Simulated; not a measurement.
# The GaP/InP superlattice along [001]: levels across the interface

Aim: core levels and layer-resolved states across the GaP/InP superlattice along [001]. Spin–orbit coupling is left out of the bands throughout.

Calculated with an electronic-structure code; DFT, LDA, plane-wave PAW, scalar-relativistic; PAW set soft_1.

Most raw output is cut from this account.

### 1. The starting structure

The cell holds 16 atoms: 4 Ga, 8 P and 4 In. Its edges and angles: a = 3.999 Å, b = 3.999 Å, c = 22.623 Å, α = 90.0°, β = 90.0°, γ = 90.0°. It derives from GaP and InP. How the cell was made: superlattice; lower half GaP; upper half InP; 8 atomic planes a side; in-plane lattice 5.6558 Å as the cubic edge; in-plane lattice (Å): 5.6558. The structure's axis is c.

### 2. Relaxing the atoms

Atoms near a foreign or missing neighbour move off the ideal sites, so they are relaxed first.

File input.yaml:

```yaml
crystal:
  lattice:
    - [3.9992191777, 0.0, 0.0]
    - [0.0, 3.9992191777, 0.0]
    - [0.0, 0.0, 22.623]
  atoms:
    - { symbol: Ga, position: [0.0, 0.0, 0.0] }
    - { symbol: P, position: [0.5, 0.0, 0.0577368718] }
    - { symbol: Ga, position: [0.5, 0.5, 0.1154737435] }
    - { symbol: P, position: [0.0, 0.5, 0.1732106153] }
    - { symbol: Ga, position: [0.0, 0.0, 0.2309474871] }
    - { symbol: P, position: [0.5, 0.0, 0.2886843588] }
    - { symbol: Ga, position: [0.5, 0.5, 0.3464212306] }
    - { symbol: P, position: [0.0, 0.5, 0.4041581024] }
    - { symbol: In, position: [0.0, 0.0, 0.4618949741] }
    - { symbol: P, position: [0.5, 0.0, 0.5291581024] }
    - { symbol: In, position: [0.5, 0.5, 0.5964212306] }
    - { symbol: P, position: [0.0, 0.5, 0.6636843588] }
    - { symbol: In, position: [0.0, 0.0, 0.7309474871] }
    - { symbol: P, position: [0.5, 0.0, 0.7982106153] }
    - { symbol: In, position: [0.5, 0.5, 0.8654737435] }
    - { symbol: P, position: [0.0, 0.5, 0.9327368718] }
kpoints:
  mp_grid: { grid: [6, 6, 1] }
scf:
  occupations: { method: fermi_dirac, width: 0.02 }
  n_extra_bands: 16
hamiltonian:
  xc: lda
  pseudopotentials: { kind: paw, paw: { folder: soft_1 }, xc_functional: pbe }
output:
  forces: true
relax:
  f_tol: 0.03
  max_steps: 40
  cell: { fix: [a, b, angles] }
```

On the command line:

```sh
$ dft run input.yaml --threads 4 --pin off --max-ram 11264MiB --backend cpu --events-out ev --progress --plain --runs-dir out
```

The job ended after 46 s (4 threads of AMD EPYC 7R13 (Zen 3), shared host; peak memory 1.2 GiB; 2.8 min of CPU time).

The steps of the relaxation:

| step | energy less that of the first step (eV) | largest force component (eV/Å) | pressure (GPa) | volume (Å³) |
| --- | --- | --- | --- | --- |
| 1 | 0.0000 | 1.5773 | -1.47 | 361.83 |
| 2 | -0.3563 | 0.2278 | -0.59 | 355.89 |
| 3 | -0.3682 | 0.0093 | -0.79 | 356.72 |
| 4* | -0.3677 | 0.0094 | -0.79 | 356.72 |

Relaxation steps marked * repeat the geometry before them on a plane-wave basis chosen anew for their cell, so energy and pressure can jump there.

The run keeps the 4 symmetry operations that it works with, so distortions that break them were not tested.

| cell as run | before | after | change |
| --- | --- | --- | --- |
| a (Å) | 3.999 | 3.999 | +0.0 % |
| b (Å) | 3.999 | 3.999 | +0.0 % |
| c (Å) | 22.623 | 22.304 | -1.4 % |
| volume (Å³/atom) | 22.61 | 22.29 | -1.4 % |

The atoms that moved most (Å, as changes of fractional coordinates times the final cell):

| atom | dx | dy | dz | length |
| --- | --- | --- | --- | --- |
| P16 | 0.000 | 0.000 | 0.128 | 0.128 |
| P8 | 0.000 | 0.000 | -0.127 | 0.127 |
| In15 | 0.000 | 0.000 | 0.115 | 0.115 |
| P14 | 0.000 | 0.000 | 0.114 | 0.114 |
| Ga7 | 0.000 | 0.000 | -0.114 | 0.114 |
| P6 | 0.000 | 0.000 | -0.113 | 0.113 |
| In13 | 0.000 | 0.000 | 0.112 | 0.112 |
| Ga5 | 0.000 | 0.000 | -0.110 | 0.110 |

This step gave:

```yaml
free_energy: -42469.0447 eV
fermi_energy: 7.557 eV
gap_by_band_count: 0.9230 eV
symmetry_operations: 4
pressure: -0.7868 GPa
```

The relaxation ends with a largest force component of 0.0094 eV/Å.

### 3. Layer-resolved bands, DOS and potential

The main run: states along the in-plane path, weighed by the side they lie on, with the projected DOS and the planar potential.

File input.yaml:

```yaml
crystal:
  lattice:
    - [3.9992191777, 0.0, 0.0]
    - [0.0, 3.9992191777, 0.0]
    - [0.0, 0.0, 22.3036882376]
  atoms:
    - { symbol: Ga, position: [0.0, 0.0, -0.0044894826] }
    - { symbol: P, position: [0.5, 0.0, 0.0531342275] }
    - { symbol: Ga, position: [0.5, 0.5, 0.1107242784] }
    - { symbol: P, position: [0.0, 0.5, 0.1683750459] }
    - { symbol: Ga, position: [0.0, 0.0, 0.2260036932] }
    - { symbol: P, position: [0.5, 0.0, 0.2836241861] }
    - { symbol: Ga, position: [0.5, 0.5, 0.3413307119] }
    - { symbol: P, position: [0.0, 0.5, 0.3984675915] }
    - { symbol: In, position: [0.0, 0.0, 0.4663192462] }
    - { symbol: P, position: [0.5, 0.0, 0.5336566727] }
    - { symbol: In, position: [0.5, 0.5, 0.6010691355] }
    - { symbol: P, position: [0.0, 0.5, 0.668547959] }
    - { symbol: In, position: [0.0, 0.0, 0.7359661826] }
    - { symbol: P, position: [0.5, 0.0, 0.8033366701] }
    - { symbol: In, position: [0.5, 0.5, 0.8706346769] }
    - { symbol: P, position: [0.0, 0.5, 0.9384589983] }
kpoints:
  mp_grid: { grid: [6, 6, 2] }
scf:
  occupations: { method: fermi_dirac, width: 0.02 }
  n_extra_bands: 19
hamiltonian:
  xc: lda
  pseudopotentials: { kind: paw, paw: { folder: soft_1 }, xc_functional: pbe }
output:
  forces: true
  stress: true
  write_potential: true
  volumetric_format: []
  dos:
    projected: true
    de: 0.05
    e_range: [-30, 12]
    nscf_kmesh: { grid: [10, 10, 2] }
    method: { smearing: { sigma: 0.1, scheme: gaussian } }
  eigenstates:
    kpoints:
      - [0.5, 0.5, 0.0]
      - [0.46428571, 0.46428571, 0.0]
      - [0.42857143, 0.42857143, 0.0]
      - [0.39285714, 0.39285714, 0.0]
      - [0.35714286, 0.35714286, 0.0]
      - [0.32142857, 0.32142857, 0.0]
      # [... 26 more points ...]
      - [0.5, 0.4, 0.0]
      - [0.5, 0.45, 0.0]
    e_range: [-8.0, 6.0]
    unfold:
      supercell_matrix: [[1, 0, 0], [0, 1, 0], [0, 0, 1]]
      layers: { axis: 3, edges: [0.11321, 0.29095, 0.60368, 0.79095] }
```

The job ended after 2.2 min (4 threads; peak memory 1.9 GiB).

Numbers from this step:

```yaml
free_energy: -42469.0490 eV
fermi_energy: 7.556 eV
pressure: -0.7759 GPa
gap_on_the_k_mesh: 0.9229 eV
zero_of_energy: valence-band maximum
share_of_occupied_states_in_no_projected_shell: 0.0024 of the occupied states in the window
```

A(k,E), total over k along the path and E. Zero: valence-band maximum.

Values in eV⁻¹, 12 rows by 16 columns, each cell a mean:
```
 1.7  3.8  4.1  6.2  7.5  5.8  5.5  6.0  5.0  1.5  1.0  1.5  4.7  4.6  5.2  1.6
 6.6  5.5  6.1  4.6  6.7  6.1  5.5  5.2  4.1  3.3  3.2  3.7  5.1  5.8  4.3  6.7
 4.1  3.6  1.6  0.7  0.7  4.3  4.2  4.7  4.4  4.6  4.2  3.3  1.5  1.6  3.9  4.0
 0.4  0.3  0.2  0.2  0.2  0.8  3.0  1.7  0.6  0.4  0.8  0.9  0.2  0.2  0.2  0.4
 0.2  0.2  0.2  0.3  1.8  3.8  4.6  4.3  3.4  1.9  1.1  0.6  0.3  0.2  0.2  0.2
 0.2  0.3  1.3  4.6  5.1  5.0  4.4  4.2  4.8  6.9  7.3  6.6  4.2  0.8  0.3  0.2
 2.2  5.3  7.1  5.0  4.6  5.6  6.6  6.3  4.8  4.2  5.0  6.8  6.9  7.3  5.0  2.2
11.7  7.3  4.5  4.5  5.6  4.7  3.9  4.4  4.8  3.0  2.3  2.3  4.8  7.0  8.5 11.7
 2.3  3.5  3.9  4.4  2.8  2.2  1.9  2.2  2.2  2.5  1.3  0.4  0.4  1.3  2.6  2.2
 0.4  1.2  2.6  2.3  1.8  0.7  0.9  0.7  1.7  1.8  1.9  2.0  1.9  1.2  0.6  0.4
 3.8  3.9  3.5  2.6  2.3  2.0  1.6  1.9  2.4  3.5  4.1  4.2  4.5  4.7  4.0  3.9
 3.8  3.2  1.8  1.0  0.7  0.7  0.7  0.7  0.6  0.9  1.7  1.9  1.8  2.2  3.6  3.8
```
Columns: k along the path (Å⁻¹) from 0 to 2.68; rows upwards: E (eV) from -7.23 to 4.08.

A(k,E), GaP middle over k along the path and E. Zero: valence-band maximum.

Ten even steps from '0' (0.03 eV⁻¹) to '9' (2.32 eV⁻¹), each cell a mean:
```
00420245654323334655100001352236200
12135547965554454230000000234420421
74345552296433332210111111145421037
24542201117533334522112345443466642
23211100000632224446663211200002232
11000000000066465321112332000000011
00000000000002520000000000000000000
00000000000001110000000000000000000
00000000013333223331000000000000000
00000001442144454334531121100000000
00000045324532222223478654342000000
00013752222135554443335899745730000
44587334334543335233443335743379644
78964211234446765754222101187434777
97311233366543333242100111113754489
13555556731221112113120000000034431
00000113012100000220201000000000000
00000121210000000012021111000000000
00001321001222222210202211111000000
00014212221000000023332244444410000
12553333211111111111245555556799521
98532100000000000000000000000001589
```
Columns: k along the path (Å⁻¹) from 0 to 2.68; rows upwards: E (eV) from -7.23 to 4.08.

A(k,E), InP middle over k along the path and E. Zero: valence-band maximum.

Ten even steps from '_' (0.02 eV⁻¹) to '@' (3.17 eV⁻¹), each cell a mean:
```
____--..__..::..::++==::::--------++==::..__________..----::--++..____
__::..::==--::==::::++++--::::::--::________________....::::..__--::__
++--::----==++------::--========--..::::::::::..........::::::____::++
::------::::__....__::::====--====--::::::....::::::::--====++++++--::
::--::::....____________....::....::......::....____..______..::::--::
....______________________..__..________________..________________....
______________________________________________________________________
__________________________..::..______________________________________
____________________..::==--::----::::::......________________________
________________::::--::::::--::------::--::--++**++..________________
____________::----::--==::..::....::::--==++==::..::**==..____________
________--++==::..::....--++++++======::::....::....::++**==::________
::--==**==::----::--++++==--::--==....______..::::::::::----++**++--::
@@%%##====::..::==--::..__________--::::........____..::--====--++%%@@
::----::::----==::::..______..______::....______......____..::------::
______....__......____......__....____::....__________________________
__________......____..____________....__..__..________________________
________::....__....__________________..__......::......______________
..::----::::::..____................____::..::==::::--==++++**++--::..
++++--::::..........________________......::::::------::......::==++++
______________________________________________________________________
______________________________________________________________________
```
Columns: k along the path (Å⁻¹) from 0 to 2.68; rows upwards: E (eV) from -7.23 to 4.08.

Peaks of A(k,E) at the labelled points: for each region the eleven nearest the zero at most, each over 6 % of that point's highest, less those above the energy where the solved bands run out; weight and spread sum the levels within three half widths or 0.3 eV, so near peaks share levels. Peaks of the spectral function, the first 40 of 83 rows:

| point | weight on | E (eV) | A (1/eV) | weight near the peak | rms spread of levels (eV) |
| --- | --- | --- | --- | --- | --- |
| M | total | -5.85 | 11.66 | 4 | 0.032 |
| M | total | -3.43 | 11.78 | 4 | 0.048 |
| M | total | -2.99 | 24.47 | 8 | 0.032 |
| M | total | -2.57 | 14.14 | 4 | 0.012 |
| M | total | 1.51 | 6.947 | 2 | 0.001 |
| M | total | 1.91 | 7.154 | 2 | 0.001 |
| M | total | 2.61 | 13.37 | 6 | 0.147 |
| M | total | 2.93 | 12.95 | 4 | 0.029 |
| M | GaP middle | -3.45 | 3.85 | 1.423 | 0.048 |
| M | GaP middle | -2.97 | 2.905 | 0.887 | 0.032 |
| M | GaP middle | -2.57 | 2.682 | 0.786 | 0.012 |
| M | GaP middle | 1.51 | 0.996 | 0.282 | 0.001 |
| M | GaP middle | 1.91 | 1.191 | 0.335 | 0.001 |
| M | GaP middle | 2.61 | 2.47 | 1.012 | 0.135 |
| M | GaP middle | 2.93 | 2.144 | 0.653 | 0.029 |
| M | InP middle | -5.85 | 3.993 | 1.375 | 0.032 |
| M | InP middle | -3.39 | 0.789 | 0.174 | 0.048 |
| M | InP middle | -2.95 | 6.163 | 1.94 | 0.018 |
| M | InP middle | -2.57 | 2.437 | 0.65 | 0.012 |
| M | InP middle | 1.51 | 1.537 | 0.448 | 0.001 |
| M | InP middle | 1.91 | 1.386 | 0.385 | 0.001 |
| M | InP middle | 2.61 | 2.479 | 1.237 | 0.15 |
| M | InP middle | 2.93 | 2.614 | 0.807 | 0.028 |
| Γ | total | -2.61 | 7.347 | 2 | 0 |
| Γ | total | -2.19 | 7.579 | 2 | 0 |
| Γ | total | -1.65 | 14.43 | 6 | 0.068 |
| Γ | total | -0.73 | 9.119 | 4 | 0.073 |
| Γ | total | -0.61 | 9.126 | 4 | 0.073 |
| Γ | total | -0.01 | 9.715 | 3 | 0.022 |
| Γ | total | 0.99 | 8.392 | 3 | 0.049 |
| Γ | total | 1.55 | 6.257 | 2 | 0.041 |
| Γ | total | 2.09 | 7.217 | 3 | 0.12 |
| Γ | total | 2.33 | 5.293 | 4 | 0.223 |
| Γ | total | 2.65 | 9.416 | 3 | 0.039 |
| Γ | GaP middle | -2.63 | 1.297 | 0.321 | 0 |
| Γ | GaP middle | -2.19 | 1.094 | 0.27 | 0 |
| Γ | GaP middle | -1.67 | 2.432 | 0.984 | 0.066 |
| Γ | GaP middle | -0.73 | 2.069 | 0.768 | 0.066 |
| Γ | GaP middle | -0.01 | 1.309 | 0.396 | 0.023 |
| Γ | GaP middle | 0.99 | 3.176 | 1.126 | 0.043 |

The DOS has structure finer than the step of the table below, so its rows give means over 0.5 eV, whole bins alone (the curve runs from -16.7 to 3.79 eV). Peaks (eV: height): total -14.71: 145, -14.11: 114; P 3p -2.51: 9.24, -2.11: 9.83, -1.61: 8.78, -1.11: 7.40; P 3s -14.41: 1.64, -9.81: 5.61, -9.51: 5.60, 2.29: 1.76; Ga 4p -2.91: 1.82, -2.51: 2.01, -2.11: 2.13, 2.29: 1.85; In 5p -9.51: 1.66, -2.51: 2.01, 2.49: 2.20, 3.29: 1.63.

Table of DOS by E, zero at the valence-band maximum; means over each step; 7 of 9 lines; values in states/eV/cell:

| E (eV) | total | P 3p | P 3s | Ga 4p | In 5p | Ga 4s | In 5s |
| --- | --- | --- | --- | --- | --- | --- | --- |
| -15.5 | 0 | 0 | 0 | 0 | 0 | 0 | 0 |
| -15.0 | 43.1 | 0.120 | 0.327 | 0.0681 | 0.00956 | 0.0152 | 0.00261 |
| -14.5 | 64.8 | 0.311 | 0.759 | 0.0296 | 0.134 | 0.0101 | 0.0309 |
| -14.0 | 52.1 | 0.336 | 0.0851 | 0.00994 | 0.0288 | 0.00261 | 0.00593 |
| -13.5 | 0.00402 | 0 | 0 | 0 | 0 | 0 | 0 |
| -13.0 | 0 | 0 | 0 | 0 | 0 | 0 | 0 |
| -12.5 | 0.206 | 0.00337 | 0.101 | 0.0125 | 0.00426 | 0.0766 | 0.00618 |
| -12.0 | 1.22 | 0.0372 | 0.568 | 0.146 | 0.0365 | 0.338 | 0.0753 |
| -11.5 | 2.62 | 0.104 | 1.20 | 0.357 | 0.158 | 0.449 | 0.287 |
| -11.0 | 4.06 | 0.180 | 1.90 | 0.566 | 0.359 | 0.518 | 0.399 |
| -10.5 | 6.39 | 0.259 | 3.21 | 0.912 | 0.616 | 0.651 | 0.477 |
| -10.0 | 8.95 | 0.261 | 4.93 | 1.22 | 1.04 | 0.459 | 0.607 |
| -9.5 | 7.58 | 0.116 | 4.54 | 0.764 | 1.30 | 0.110 | 0.308 |
| -9.0 | 0.976 | 0.00623 | 0.611 | 0.0252 | 0.245 | 0.00241 | 0.0174 |
| -8.5 | 0 | 0 | 0 | 0 | 0 | 0 | 0 |
| -8.0 | 0 | 0 | 0 | 0 | 0 | 0 | 0 |
| -7.5 | 8.0e-4 | 3.8e-4 | 0 | 0 | 0 | 4.1e-4 | 0 |
| -7.0 | 0.883 | 0.401 | 0.0196 | 0.0133 | 0.00255 | 0.435 | 0.00225 |
| -6.5 | 6.20 | 2.75 | 0.307 | 0.487 | 0.101 | 2.27 | 0.218 |
| -6.0 | 7.33 | 3.33 | 0.411 | 0.376 | 0.311 | 1.19 | 1.63 |
| -5.5 | 6.80 | 3.11 | 0.549 | 0.243 | 0.405 | 0.523 | 1.88 |
| -5.0 | 3.28 | 1.50 | 0.422 | 0.156 | 0.187 | 0.323 | 0.636 |
| -4.5 | 2.42 | 1.13 | 0.367 | 0.121 | 0.127 | 0.222 | 0.412 |
| -4.0 | 3.85 | 2.10 | 0.286 | 0.781 | 0.207 | 0.192 | 0.233 |
| -3.5 | 8.53 | 4.98 | 0.319 | 1.56 | 1.08 | 0.226 | 0.265 |
| -3.0 | 9.73 | 5.95 | 0.261 | 1.54 | 1.42 | 0.214 | 0.233 |
| -2.5 | 11.9 | 7.66 | 0.279 | 1.67 | 1.66 | 0.181 | 0.256 |
| -2.0 | 11.8 | 8.09 | 0.167 | 1.59 | 1.57 | 0.122 | 0.151 |
| -1.5 | 10.9 | 7.78 | 0.144 | 1.21 | 1.35 | 0.0863 | 0.129 |
| -1.0 | 7.91 | 6.00 | 0.0739 | 0.677 | 0.913 | 0.0415 | 0.0630 |
| -0.5 | 3.67 | 2.96 | 0.0258 | 0.229 | 0.348 | 0.0121 | 0.0188 |
| 0.0 | 0.797 | 0.692 | 0.00216 | 0.0243 | 0.0581 | 9.5e-4 | 0.00111 |
| 0.5 | 0.00163 | 4.8e-4 | 3.2e-4 | 2.4e-4 | 4.0e-5 | 3.4e-4 | 1.3e-4 |
| 1.0 | 0.313 | 0.0547 | 0.0524 | 0.0865 | 0.0103 | 0.0680 | 0.0151 |
| 1.5 | 2.26 | 0.381 | 0.427 | 0.481 | 0.260 | 0.380 | 0.159 |
| 2.0 | 7.61 | 1.57 | 1.25 | 1.27 | 1.11 | 1.00 | 0.712 |
| 2.5 | 11.5 | 2.74 | 1.56 | 1.56 | 1.91 | 1.14 | 1.39 |
| 3.0 | 10.2 | 2.79 | 1.18 | 1.27 | 1.45 | 0.928 | 1.34 |
| 3.5 | 8.12 | 2.13 | 0.807 | 1.41 | 1.28 | 0.619 | 0.735 |

Simulated valence spectra by photon energy, shown to 13 eV, since a deeper line would dwarf them at some energies; the 100 % can be that line's tail at the edge; this run's widths, added to any smearing of the DOS itself: Gaussian 0.2 eV, Lorentzian 0.1 eV plus 0.03 an eV of depth. Table of intensity by binding energy, zero at the valence-band maximum; values in % of the maximum within 13 eV:

| binding energy (eV) | 21.2 eV | 150 eV | 250 eV | 1486.7 eV | 5414.7 eV |
| --- | --- | --- | --- | --- | --- |
| -1.0 | 1.00 | 2.13 | 1.62 | 1.16 | 0.888 |
| -0.5 | 1.67 | 2.81 | 2.05 | 1.42 | 1.12 |
| 0.0 | 9.35 | 10.1 | 6.44 | 3.67 | 2.70 |
| 0.5 | 33.0 | 31.4 | 19.2 | 10.6 | 8.43 |
| 1.0 | 67.8 | 60.5 | 36.8 | 21.0 | 18.4 |
| 1.5 | 89.9 | 77.4 | 47.1 | 28.2 | 26.8 |
| 2.0 | 94.0 | 78.4 | 47.9 | 29.7 | 29.7 |
| 2.5 | 95.2 | 79.1 | 48.7 | 32.5 | 35.9 |
| 3.0 | 75.9 | 62.7 | 39.0 | 27.5 | 32.1 |
| 3.5 | 62.6 | 53.1 | 33.4 | 24.9 | 30.4 |
| 4.0 | 29.3 | 29.5 | 19.2 | 15.8 | 21.4 |
| 4.5 | 16.2 | 22.2 | 15.0 | 14.7 | 23.9 |
| 5.0 | 19.2 | 27.1 | 18.3 | 18.7 | 32.8 |
| 5.5 | 31.0 | 41.9 | 27.8 | 29.7 | 58.2 |
| 6.0 | 32.8 | 44.8 | 29.7 | 32.0 | 63.4 |
| 6.5 | 27.1 | 39.1 | 26.3 | 28.4 | 53.1 |
| 7.0 | 7.00 | 14.7 | 10.7 | 10.7 | 16.6 |
| 7.5 | 2.38 | 9.20 | 7.41 | 6.69 | 7.21 |
| 8.0 | 1.85 | 9.70 | 8.06 | 7.35 | 7.13 |
| 8.5 | 2.39 | 12.3 | 10.3 | 10.1 | 10.2 |
| 9.0 | 6.85 | 23.2 | 19.1 | 23.1 | 27.6 |
| 9.5 | 21.9 | 58.0 | 46.3 | 62.4 | 83.3 |
| 10.0 | 24.9 | 69.6 | 54.7 | 71.2 | 98.7 |
| 10.5 | 18.6 | 59.8 | 47.3 | 58.0 | 79.6 |
| 11.0 | 10.9 | 49.9 | 40.6 | 46.5 | 59.4 |
| 11.5 | - | 46.9 | 39.7 | 41.7 | 46.1 |
| 12.0 | - | 50.2 | 44.8 | 43.2 | 36.9 |
| 12.5 | - | 64.2 | 60.7 | 56.8 | 36.4 |

Maxima picked by a test of local sharpness, so broad peaks and shoulders can be missing; peaks within 0.45 eV of a curve's cut are left out. Valence peaks, by row:

| photon energy (eV) | binding energy (eV) | height (% of the maximum within 13 eV) | main shell | its share (%) |
| --- | --- | --- | --- | --- |
| 21.2 | 9.83 | 25.63 | In 5p | 32.56 |
| 21.2 | 5.78 | 37.62 | P 3p | 80.76 |
| 21.2 | 2.18 | 100 | P 3p | 71.82 |
| 21.2 | 1.63 | 93.44 | P 3p | 75.01 |
| 150 | 14.78 | 3357 | Ga 3d | 98.78 |
| 150 | 9.93 | 70.13 | P 3s | 58.44 |
| 150 | 6.33 | 44.29 | P 3p | 56.79 |
| 150 | 5.78 | 50.03 | P 3p | 61.11 |
| 150 | 2.18 | 83.38 | P 3p | 86.67 |
| 150 | 1.63 | 79.9 | P 3p | 88.26 |
| 250 | 14.73 | 2546 | Ga 3d | 93.08 |
| 250 | 9.93 | 55.14 | P 3s | 51.2 |
| 250 | 6.33 | 29.53 | P 3p | 47.95 |
| 250 | 5.78 | 33.04 | P 3p | 52.1 |
| 250 | 2.18 | 51.04 | P 3p | 79.72 |
| 250 | 1.63 | 48.68 | P 3p | 81.57 |
| 1487 | 14.23 | 1536 | In 4d | 88.23 |
| 1487 | 9.88 | 72.51 | P 3s | 57.16 |
| 1487 | 6.33 | 32.15 | Ga 4s | 45.51 |
| 1487 | 5.78 | 35.64 | In 5s | 37.05 |
| 1487 | 2.43 | 32.87 | P 3p | 41.67 |
| 1487 | 2.23 | 32.74 | P 3p | 43.35 |
| 1487 | 1.63 | 29.45 | P 3p | 47.61 |
| 5415 | 14.18 | 899.3 | In 4d | 94.96 |
| 5415 | 9.88 | 100 | P 3s | 63.7 |
| 5415 | 6.28 | 61.33 | Ga 4s | 58.95 |
| 5415 | 5.78 | 72.75 | In 5s | 57.98 |
| 5415 | 3.28 | 33.09 | In 5p | 22.99 |
| 5415 | 2.43 | 36.21 | In 5p | 28.41 |
| 5415 | 1.68 | 28.42 | In 5p | 30.86 |

[end of part 1 of 2]

[Logs are printed without paths, hosts, clocks, repeated set-up lines and the standing remarks that a program may print on its own settings, such as how far it seeks lower states.]

[Hosts, paths, dates, database ids (printed as entryN), source tags and the programs' standing remarks are cut or masked in the printed files.]

[Maps of the electrostatic potential energy from the program leave out the sawtooth potential of an applied field or a dipole correction, so their vacuum need not be flat; work functions include it.]
